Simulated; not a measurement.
# F_O in ZnO (P6_3mc), charge −1, part 2 of 2

Aim: the structure, spin and electronic states of F_O in ZnO (P6_3mc) with charge −1. The model is a cell of 72 host atoms with 1 O taken out and 1 F put in.

Plane-wave PAW DFT, r2SCAN; relaxation and single points of a defect supercell at fixed charge in a uniform background.

So far: Starting point; Relaxing the atoms, r2SCAN.

## Step 3: Single point on the relaxed structure

Level of this step: plane-wave PAW DFT, r2SCAN; single point of a charged defect supercell on the structure relaxed with r2SCAN; PAW set soft_1.

The relaxed structure is kept and the sampling changed to a 2×2×2 shifted mesh. This run also reports how far each state near the gap is spread.

The sampling is now a 2×2×2 shifted mesh.

qm1.point/input.yaml reads:

```yaml
crystal:
  checkpoint: "../qm1.relax.run"
  host: checkpoint
total_charge: -1
basis:
  ecutwfc: 500
  xc_grid: 2
hamiltonian:
  xc: r2scan
  pseudopotentials: { kind: paw, paw: { folder: soft_1 } }
kpoints:
  mp_grid: { grid: [2, 2, 2], shift: [0.5, 0.5, 0.5] }
scf:
  occupations: { method: fermi_dirac, width: 0.01 }
  max_iter: 60
output:
  forces: true
  eigenvalues: true
  charged_corrections:
    epsilon: [5.3, 5.3, 5.34]
    static_epsilon: [10.07, 10.07, 10.93]
    defect_position: [0.555556, 0.444444, 0.439946]
  eigenstates: { localisation: true }
  populations: true
  band_densities: [{ bands: [v1, v1] }, { bands: [c1, c1] }]
  write_density: true
  write_potential: true
  volumetric_format: npy
  elf: true
checkpoint:
  read: "../qm1.relax.run"
  write: "../qm1.point.run"
  compress: false
  write_wavefunctions: false
  write_every: 100000
```

Started as:

```sh
dft run input.yaml --threads 4 --pin off --max-ram 15073MiB --backend cpu --events-out ev --progress --plain --runs-dir out
```

Numbers of over 12 decimals in the logs are rounded to 6 here.

The log of the run:

```text
[...]
crystal.checkpoint: the structure is that of <dir>, a `relax` run, at its step 6: its result, under r2scan at a charge of -1 e; 72 atoms read, 0 with a starting moment; crystal.structure_sha256 for this input is
[...]
Crystal: 72 atoms, lattice volume = 850.248 Å³
Basis set: ecut = 500 eV, 21561 PW (Γ), exchange–correlation on 144×144×160 points (8 copies of the dense FFT grid, shifted against one another)
Bands: 397, of which v1, the nominal top of the filled ones, is band 325 counted from 1 (324 counted from 0)
Symmetry: 1 space group operations
[...]
k-points: 4 of 8 (time reversal used)
[...]
Stability of the state it starts from, as read at its close in the unpolarized treatment: not read negative (Ritz values of 1 − χ₀K, real part plus size of imaginary part, from 1.1 to 1.2, by its mixing steps under no symmetry)
[...]
SCF iter   7: F=-140449.020723 eV  HF=-140449.020723 eV  |F-HF|=2.94e-8  |Δ(HF+E_count)|=   9.55e-9  Δρ=2.95e-6  dr2=5.65e-8  dr2_τ=5.56e-9  ethr=1.54e-11  ⟨swp⟩=10.5  Hψ=10336  notcnv=0
SCF 1 converged in 7 iterations: F = -140449.020723 eV  dr2 = 5.65e-8
[...]
SCF converged after 7 iterations
Free energy (F): -140449.020723 eV
[...]
Internal energy: -140449.020723 eV  (E = F + TS)
E sigma→0 (E₀):  -140449.020723 eV
Fermi energy:    9.813129 eV
[...]
--- Forces (eV/Å), atoms counted from 1 ---
  atom   1  Zn    -0.01681652    -0.00567366    -0.00282608
  atom   2  Zn     0.00601926    -0.01059400     0.00344783
  [... 25 atoms left out ...]
  atom  28  O      0.00869779     0.00885760     0.00561420
  [... 1 atom left out ...]
  atom  30  Zn     0.01693772    -0.01616939     0.00578059
  [... 1 atom left out ...]
  atom  32  O      0.01508002     0.00263629    -0.00716502
  atom  33  Zn    -0.00394304     0.00680064    -0.01264573
  [... 1 atom left out ...]
  atom  35  F     -0.00904551     0.00998190     0.00216082
  atom  36  O      0.01579597    -0.01731478     0.00161852
  [... 1 atom left out ...]
  atom  38  Zn    -0.00538481     0.01424312     0.00878341
  [... 21 atoms left out ...]
  atom  60  O      0.00745573    -0.01215756     0.00231389
  [... 1 atom left out ...]
  atom  62  Zn     0.00644079    -0.00443090     0.00239280
  [... 1 atom left out ...]
  atom  64  O      0.01214279    -0.00315071    -0.02609434
  [... 8 atoms left out ...]
  max |Σ_I F_I| component: 1.36e-2 eV/Å
[...]
F Makov-Payne    = n/a  (the rows are of the electrons' constant alone; dft place-levels tells what screens the charge)
[...]
--- Band table (eV) ---
[...]
[... further k-points left out ...]
--- Löwdin populations: 72 sites ---
  site symbol       q [e]
     0     Zn     10.5462
     1     Zn     10.5444
  [... 25 atoms left out ...]
    27      O      7.3259
  [... 1 atom left out ...]
    29     Zn     10.5715
  [... 1 atom left out ...]
    31      O      7.3246
    32     Zn     10.5667
  [... 1 atom left out ...]
    34      F      7.7537
    35      O      7.3259
  [... 1 atom left out ...]
    37     Zn     10.5727
  [... 21 atoms left out ...]
    59      O      7.3260
  [... 1 atom left out ...]
    61     Zn     10.5722
  [... 1 atom left out ...]
    63      O      7.3244
  [... 8 atoms left out ...]
  spilling = 0.009188 (of n_electrons = 650.000000)
--- Band densities, each state counted as filled ---
  window                                       electrons  max residual (eV)  cut levels
  bands: [v1, v1]                               2.000000             1.7e-9           0
  bands: [c1, c1]                               2.000000             1.5e-4           0
```

Elapsed: 3.3 min, on 4 threads of Arm Neoverse V2, shared host; peak memory 7.4 GiB; 13 min of CPU time.

Under r2SCAN at a 2×2×2 shifted mesh the largest force component on this structure is 0.03 eV/Å.

From eigenstates.tsv, first k-point; energies on the run's zero. The participation number counts the atoms that a state is spread over, of 72; bands count from 0.

| spin | band | energy (eV) | occupation | participation | largest share on | share |
| --- | --- | --- | --- | --- | --- | --- |
| both | 319 | 6.493 | 2.00 | 55.9 | O15 | 0.03 |
| both | 320 | 6.503 | 2.00 | 52.9 | O15 | 0.03 |
| both | 321 | 6.512 | 2.00 | 53.3 | O31 | 0.04 |
| both | 322 | 6.645 | 2.00 | 56.5 | O55 | 0.03 |
| both | 323 | 6.723 | 2.00 | 54.7 | O23 | 0.03 |
| both | 324 | 9.433 | 2.00 | 70.2 | F35 | 0.02 |
| both | 325 | 10.272 | 0.00 | 55.8 | Zn62 | 0.03 |
| both | 326 | 10.354 | 0.00 | 58.8 | Zn38 | 0.03 |
| both | 327 | 10.591 | 0.00 | 68.4 | F35 | 0.02 |
| both | 328 | 11.193 | 0.00 | 55.6 | O7 | 0.03 |
| both | 329 | 11.295 | 0.00 | 57.4 | O52 | 0.03 |

Under r2SCAN at the first k-point of a 2×2×2 shifted mesh, the highest filled state is spread over 70 of 72 atoms, and the lowest empty one, 0.84 eV above it, is spread over 56 of 72 atoms.

Valence electrons by atom (Löwdin), nearest atoms first, with the excess over far atoms of the same element, which can also hold differences between inequivalent host sites (the log counts sites from 0):

| atom | distance from the centre (Å) | electrons | excess |
| --- | --- | --- | --- |
| F35 | 0.01 | 7.754 | - |
| Zn30 | 2.14 | 10.572 | 0.022 |
| Zn38 | 2.15 | 10.573 | 0.023 |
| Zn62 | 2.16 | 10.572 | 0.023 |
| Zn33 | 2.17 | 10.567 | 0.017 |
| O28 | 3.20 | 7.326 | -0.001 |
| O60 | 3.20 | 7.326 | -0.001 |
| O36 | 3.21 | 7.326 | -0.001 |

Smooth density of the highest filled band in the ac plane at fractional y = 0.444, through the centre, with atoms of Zn and O and F within 0.45 Å of it.

Ten steps, logarithmic in the rise over the least value, from '_' (0.03 × 1e-2 Å⁻³) to '@' (3.41 × 1e-2 Å⁻³), each cell a mean:
```
::==--::==%%@@##--::==--..++%%@@##::::==--..++%%%%##::
::----..++%%@@%%--::----..++%%@@##--::----..++@@@@##--
::----::::++**++..::----::::++**==..::----::::****==..
----------::::::----====----::::::----====----::::::--
==--======------============------============------==
--::------++**--==------==--++**--==------==--++**----
......::--====----::....::----==----::....::--====--::
......::--======--......::--======::......::--======::
::....::--======--::..::--========--::..::::========--
------------====================================------
==++++==--::::::==++++++++==----====++++++++--::::::--
==++++--::--==--::++**++==::::--..--++++++==::====::::
--====::==%%@@##----++++----##%%++::==++==::++%%@@##::
--====::==%%@@%%==--====::==%%@@**..--====::**@@@@##--
--====--::++**++::--====--..--==::::======::::++**==::
========--::..::--==========------========----::..::--
==--======------========++++==--==++==========------==
--::------++**------::--====++**====--::::----++**----
......::----==--::......--==++##==--::....::----==--::
......::--------::......::--..__::::......::--------::
::....::--======--::..::::----------::..::::--====----
------------------------------------------------------
========--::::::--========--::::::--========--::::::--
======--..--==::::==++==--::--==::::======--..--==::::
```
Columns run along a (9.7 Å), rows up along c (10.4 Å). Atoms in or near the plane, at fractional coordinates: Zn at (0.22, 0.25), O at (0.22, 0.44), Zn at (0.22, 0.75), O at (0.22, 0.94), Zn at (0.56, 0.23), F at (0.56, 0.44), Zn at (0.56, 0.75), O at (0.56, 0.94), Zn at (0.89, 0.25), O at (0.89, 0.44), Zn at (0.89, 0.75), O at (0.89, 0.94).

Smooth density of the lowest empty band in the ac plane at fractional y = 0.444, through the centre, with atoms of Zn and O and F within 0.45 Å of it.

Ten steps, logarithmic in the rise over the least value, from '0' (0.03 × 1e-2 Å⁻³) to '9' (4.28 × 1e-2 Å⁻³), each cell a mean:
```
222147872233248972243158862
222148973133148972233059962
222125641133226741333126641
222111111233332223443321112
222211123333442334444432222
111213523222334634333334412
111213422100233433212333422
001123332100134443211234432
101122332111245544322334432
111111122333444554444433322
222100002455544345565431112
232113431355433424565424432
232247973245337962455269952
232258984244338972454169963
222135651234324632444136642
221111101234444344544321122
211110123334554455544432222
211113423223455655433334412
111113422101345644311223422
001123332100232133211234332
101123332111234443222234432
211112222233333344333333322
222110012344332223444321112
232113421344324532444213421
```
Columns run along a (9.7 Å), rows up along c (10.4 Å). Atoms in or near the plane, at fractional coordinates: Zn at (0.22, 0.25), O at (0.22, 0.44), Zn at (0.22, 0.75), O at (0.22, 0.94), Zn at (0.56, 0.23), F at (0.56, 0.44), Zn at (0.56, 0.75), O at (0.56, 0.94), Zn at (0.89, 0.25), O at (0.89, 0.44), Zn at (0.89, 0.75), O at (0.89, 0.94).

Electrostatic potential energy in the ac plane at fractional y = 0.444, through the centre, with atoms of Zn and O and F within 0.45 Å of it. With pseudopotentials it is smooth inside the atoms' cores, unlike the true potential.

Ten even steps from '0' (-52 eV) to '9' (11 eV), each cell a mean:
```
988974359988974359988974359
999973248999973249999973248
999996679999997689999996679
999998889999998789999998889
999963248999963248999963248
999830016999830016999830016
999841027999851027999851026
999986579999986579999986579
999999999999999999999999999
999999999999999999999999999
999999999999999999999999999
988998899989998899998998899
988984358999974359999974359
999973248999973248999973248
999996579999996579999996579
999998889999999999999998889
999963258999985568999963248
999830016999841026999840016
999840026999830016999841026
999985579999963248999986569
999999999999998889999999999
999999999999999999999999999
999999999999999999999999999
988998899988998899988998899
```
Columns run along a (9.7 Å; values clipped at the 3rd and 97th percentile), rows up along c (10.4 Å). Atoms in or near the plane, at fractional coordinates: Zn at (0.22, 0.25), O at (0.22, 0.44), Zn at (0.22, 0.75), O at (0.22, 0.94), Zn at (0.56, 0.23), F at (0.56, 0.44), Zn at (0.56, 0.75), O at (0.56, 0.94), Zn at (0.89, 0.25), O at (0.89, 0.44), Zn at (0.89, 0.75), O at (0.89, 0.94).

From the caveats of place-levels on the r2SCAN run of this state at a 2×2×2 shifted mesh, each cut to its opening words:

- charge −1: it parts from the run at its places by a charge that spreads by about 3.4 Å along one vector (1.5 Å or more is wide), by its potential at epsilon [5.3, 5.3, [...]
- charge −1: a band-filling correction moves a carrier to the host's band edge, which changes its energy by -1.853 eV
- charge −1: its alignment with the host at atomic sites is doubtful: the mean over the far sites moves by -0.0786 eV from their farther parts to their nearer, more than [...]

## Step 4: What came out

```
charge                                                                 : −1
total moment                                                           : none, the run has no spin polarisation
energy gained in the first finished relaxation of this state as set up : 1.76 eV, from the randomly displaced start
largest displacement from the ideal sites                              : 0.20 Å
neighbours of F35                                                      : Zn 2.15, Zn 2.15, Zn 2.15, Zn 2.17, O 3.20, O 3.20, O 3.21, O 3.21, O 3.21, O 3.22, O 3.23, O 3.23, O 3.23, O 3.23 Å
move of F35 off its site                                               : 0.01 Å
highest filled state at the first k-point                              : spread over 70 of 72 atoms
lowest empty state at the first k-point                                : 0.84 eV above it, spread over 56 of 72 atoms
```

At charge −1 the cell relaxes by 1.76 eV from its start (a figure that depends in part on that start) in its first finished relaxation; after the last one (r2SCAN) atoms stand up to 0.20 Å from the ideal sites; at the first k-point the highest filled state is spread over 70 of 72 atoms and the lowest empty one lies 0.84 eV above it. place-levels (r2SCAN) holds charge −1 at 0 μB (lowest) and 2 μB (1.05 eV over the lowest), and puts (0/−1) at 1.26 eV (with band filling) above the valence top, with a gap of 1.23 eV. The energy fell by 1.760 eV from the randomly displaced start; against the sites as typed, Zn33 ends farthest off, by 0.20 Å, once the mean shift is taken out. Against a neutral run at the same places, place-levels reads the difference in charge as wide (3.42 Å where it is widest against the cell, wide from 1.46 Å); the carrier so read can be that of either run. Under r2SCAN at a 2×2×2 shifted mesh, the place-levels run that reads this state adds a band-filling term of -1.85 eV, which it does where it finds carriers beyond a band edge of the host. Limits: r2SCAN makes the gap too small and tends to spread out bound carriers.

[Logs are printed without paths, hosts, clocks, repeated set-up lines and the standing remarks that a program may print on its own settings, such as how far it seeks lower states.]

[Hosts, paths, dates, database ids (printed as entryN), source tags and the programs' standing remarks are cut or masked in the printed files.]

[A defect's name tells the site on which it was built; relaxed atoms can leave that site.]

[For some hosts the program warned that the k-mesh of the response run may be too coarse for force constants and the static dielectric constant; such warnings are not shown here.]
